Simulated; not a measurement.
**Optical response of RbS3F (model structure)**

What colour and refractive index does RbS3F (model structure) have at this level of theory? The structure is a model built here, which may or may not match a known phase. It was built so: All Cl replaced by F and O replaced by S in the R3m structure of RbClO3.

Calculated with an electronic-structure code; DFT, PBE, plane-wave PAW, default files, scalar-relativistic, independent-particle optical response without local fields.

This account leaves out most program logs.

### Step 1. The starting structure

The structure is trigonal, space group R3m (No. 160). The conventional cell has a = 6.851 Å, b = 6.851 Å, c = 9.191 Å, α = 90.00°, β = 90.00°, γ = 120.00°. Rb has 9 S at 3.46 to 3.50 Å nearest. S has 1 F at 1.66 Å nearest. F has 3 S at 1.66 Å nearest. All Cl replaced by F and O replaced by S in the R3m structure of RbClO3. Farther neighbours and most contacts between anions are not listed.

### Step 2. Relaxation

The structure was built or cut out here, so it is relaxed before any spectrum is computed.

This step: DFT, PBE, plane-wave PAW, default files, scalar-relativistic, relaxation.

File input.yaml:

```yaml
crystal:
  lattice:
    - [3.42557846, 1.97775865, 3.06382718]
    - [-3.42557846, 1.97775865, 3.06382718]
    - [0.0, -3.95551729, 3.06382718]
  atoms:
    - { symbol: Rb, position: [0.0, 0.0, 0.0] }
    - { symbol: S, position: [0.1389, 0.5277, 0.5277] }
    - { symbol: S, position: [0.5277, 0.5277, 0.1389] }
    - { symbol: S, position: [0.5277, 0.1389, 0.5277] }
    - { symbol: F, position: [0.4668, 0.4668, 0.4668] }
kpoints:
  mp_grid: { grid: [5, 5, 5] }
scf:
  occupations: { method: fermi_dirac, width: 0.05 }
hamiltonian:
  xc: pbe
  pseudopotentials: { kind: paw }
output:
  forces: true
  stress: true
relax:
  f_tol: 0.02
  max_steps: 50
  cell: {}
```

Started as:

```
$ dft run input.yaml --threads 2 --pin off --max-ram 5120MiB --backend cpu --events-out ev --progress --plain --runs-dir out
```

Elapsed: 42 s, on 2 threads of Arm Neoverse V2, shared host; peak memory 0.35 GiB.

Step by step:

| step | energy less that of the first step (eV) | largest force component (eV/Å) | pressure (GPa) | volume (Å³) |
| --- | --- | --- | --- | --- |
| 1 | 0.0000 | 7.0669 | 15.06 | 124.54 |
| 2 | -1.6769 | 4.4684 | 9.38 | 123.69 |
| 3 | -3.1262 | 1.8514 | 3.06 | 122.37 |
| 4 | -3.6306 | 1.0608 | 2.00 | 112.42 |
| 5 | -4.1606 | 0.9514 | 0.38 | 107.13 |
| 6 | -4.9362 | 1.5058 | 0.25 | 101.93 |
| 7 | -6.3822 | 2.3615 | 2.87 | 95.57 |
| 8 | -7.6282 | 0.4707 | 10.25 | 94.16 |
| 9 | -8.0460 | 0.6210 | 4.44 | 102.42 |
| 10 | -8.2489 | 0.8535 | 4.52 | 110.30 |
| 11 | -8.3972 | 0.2534 | 0.69 | 121.49 |
| 12 | -8.4173 | 0.0827 | 0.30 | 125.58 |
| 13 | -8.4212 | 0.0116 | 0.09 | 127.92 |
| 14 | -8.4211 | 0.0032 | 0.01 | 128.59 |
| 15* | -8.4257 | 0.0030 | 0.09 | 128.59 |
| 16 | -8.4255 | 0.0038 | 0.02 | 129.52 |
| 17 | -8.4253 | 0.0007 | 0.00 | 129.97 |
| 18* | -8.4262 | 0.0007 | 0.00 | 129.97 |

Relaxation steps marked * repeat the geometry before them on a plane-wave basis chosen anew for their cell, so energy and pressure can jump there.

The run keeps the 6 symmetry operations that it works with, so distortions that break them were not tested.

| conventional cell, symmetrised | before | after | change |
| --- | --- | --- | --- |
| a (Å) | 6.851 | 6.830 | -0.3 % |
| b (Å) | 6.851 | 6.830 | -0.3 % |
| c (Å) | 9.191 | 9.651 | +5.0 % |
| volume (Å³/atom) | 24.91 | 25.99 | +4.4 % |

The atoms that moved most (Å, as changes of fractional coordinates times the final cell):

| atom | dx | dy | dz | length |
| --- | --- | --- | --- | --- |
| S4 | 1.025 | -0.592 | -0.023 | 1.184 |
| S2 | -1.025 | -0.592 | -0.023 | 1.184 |
| S3 | 0.000 | 1.184 | -0.023 | 1.184 |
| Rb1 | 0.000 | 0.000 | 1.008 | 1.008 |
| F5 | 0.000 | 0.000 | -0.939 | 0.939 |

The relaxation ends with a largest force component of 7.5e-4 eV/Å and a pressure of 0.00 GPa.

### Step 3. Ground state and bands

The self-consistent density comes first; it also tells whether there is a gap, which decides the occupations and the need for a Drude term.

This step: DFT, PBE, plane-wave PAW, default files, scalar-relativistic, ground state.

File input.yaml:

```yaml
crystal:
  lattice:
    - [3.4151052075, 1.9717119126, 3.2168762148]
    - [-3.4151052075, 1.9717119126, 3.2168762148]
    - [0.0, -3.94342382, 3.216876218]
  atoms:
    - { symbol: Rb, position: [0.1044577181, 0.1044577181, 0.1044577181] }
    - { symbol: S, position: [-0.0636207984, 0.6253555855, 0.6253555855] }
    - { symbol: S, position: [0.6253555855, 0.6253555855, -0.0636207984] }
    - { symbol: S, position: [0.6253555855, -0.0636207984, 0.6253555855] }
    - { symbol: F, position: [0.3695519093, 0.3695519093, 0.3695519093] }
kpoints:
  mp_grid: { grid: [5, 5, 5] }
  band_path:
    path:
      - [[0.0, 0.0, 0.0], [0.5, 0.0, 0.0], [0.5, 0.41712008, -0.41712008]]
      - [[0.58287992, 0.5, 0.41712008], [0.5, 0.5, 0.5], [0.0, 0.0, 0.0], [0.45856004, 0.0, -0.45856004]]
      - [[0.54143996, 0.45856004, 0.0], [0.5, 0.5, 0.0], [0.54143996, 0.54143996, 0.41712008], [0.5, 0.5, 0.5]]
      - [[0.5, 0.0, 0.0], [0.58287992, 0.45856004, 0.45856004]]
    npoints: 7
scf:
  occupations: { method: fermi_dirac, width: 0.05 }
  n_extra_bands: 9
hamiltonian:
  xc: pbe
  pseudopotentials: { kind: paw }
output:
  forces: true
  stress: true
  populations: true
  write_bands: true
```

It took 8.5 s on 2 threads; peak memory 0.4 GiB; 16 s of CPU time.

Numbers from this step:

| Quantity | Value |
| --- | --- |
| free energy | -6782.0772 eV |
| Fermi energy | 3.733 eV |
| gap by band count | 1.279 eV |
| electrons | 34 |
| symmetry operations | 6 |
| pressure | 0.001186 GPa |
| volume | 130.0 Å³ |
| gap on the path | 1.196 eV |
| least direct gap on the path | 1.401 eV |

There is a gap, 1.20 eV on the path, so no carriers' term is needed. The cell is left with a pressure of 0.0 GPa after its relaxation.

Electronic bands along the path, in eV, zero at the Fermi level; v1 is the highest filled band, c1 the lowest empty one:

| point | v4 | v3 | v2 | v1 | c1 | c2 | c3 | c4 |
| --- | --- | --- | --- | --- | --- | --- | --- | --- |
| Γ | -2.13 | -2.13 | -1.42 | -1.42 | 0.74 | 2.49 | 2.49 | 4.04 |
| 0.43 of the way | -2.18 | -2.12 | -1.49 | -1.18 | 0.71 | 2.05 | 2.52 | 4.57 |
| L | -2.22 | -2.08 | -1.58 | -0.79 | 0.62 | 1.60 | 2.57 | 5.25 |
| 0.43 of the way | -2.22 | -2.04 | -1.30 | -0.76 | 0.75 | 2.02 | 2.18 | 5.51 |
| B1 | -2.11 | -2.09 | -0.68 | -0.65 | 1.12 | 2.16 | 2.29 | 5.00 |
| jump to B | -2.11 | -2.09 | -0.68 | -0.65 | 1.12 | 2.16 | 2.29 | 5.00 |
| 0.43 of the way | -2.10 | -2.10 | -0.65 | -0.64 | 1.16 | 2.22 | 2.27 | 4.89 |
| Z | -2.10 | -2.10 | -0.63 | -0.63 | 1.18 | 2.26 | 2.26 | 4.84 |
| 0.57 of the way | -2.13 | -2.11 | -1.21 | -1.21 | 0.91 | 2.40 | 2.40 | 4.48 |
| Γ | -2.13 | -2.13 | -1.42 | -1.42 | 0.74 | 2.49 | 2.49 | 4.04 |
| 0.43 of the way | -2.17 | -2.10 | -1.40 | -1.10 | 0.67 | 1.83 | 2.49 | 4.89 |
| X | -2.19 | -2.07 | -1.22 | -0.59 | 0.82 | 1.95 | 2.36 | 5.41 |
| jump to Q | -2.19 | -2.07 | -1.22 | -0.59 | 0.82 | 1.95 | 2.36 | 5.41 |
| 0.43 of the way | -2.19 | -2.08 | -1.22 | -0.58 | 0.83 | 1.93 | 2.39 | 5.40 |
| F | -2.19 | -2.08 | -1.21 | -0.58 | 0.83 | 1.93 | 2.40 | 5.39 |
| 0.57 of the way | -2.17 | -2.08 | -0.95 | -0.61 | 0.97 | 2.02 | 2.35 | 5.31 |
| P1 | -2.12 | -2.09 | -0.67 | -0.65 | 1.14 | 2.18 | 2.29 | 4.96 |
| 0.43 of the way | -2.11 | -2.10 | -0.64 | -0.64 | 1.17 | 2.23 | 2.27 | 4.88 |
| Z | -2.10 | -2.10 | -0.63 | -0.63 | 1.18 | 2.26 | 2.26 | 4.84 |
| jump to L | -2.22 | -2.08 | -1.58 | -0.79 | 0.62 | 1.60 | 2.57 | 5.25 |
| 0.57 of the way | -2.13 | -2.06 | -1.10 | -0.72 | 0.89 | 1.85 | 2.47 | 5.18 |
| P | -2.12 | -2.09 | -0.67 | -0.65 | 1.14 | 2.18 | 2.29 | 4.96 |

(Continued in part 2 of 2.)

[Logs are printed without paths, hosts, clocks, repeated set-up lines and the standing remarks that a program may print on its own settings, such as how far it seeks lower states.]

[Hosts, paths, dates, database ids (printed as entryN), source tags and the programs' standing remarks are cut or masked in the printed files.]
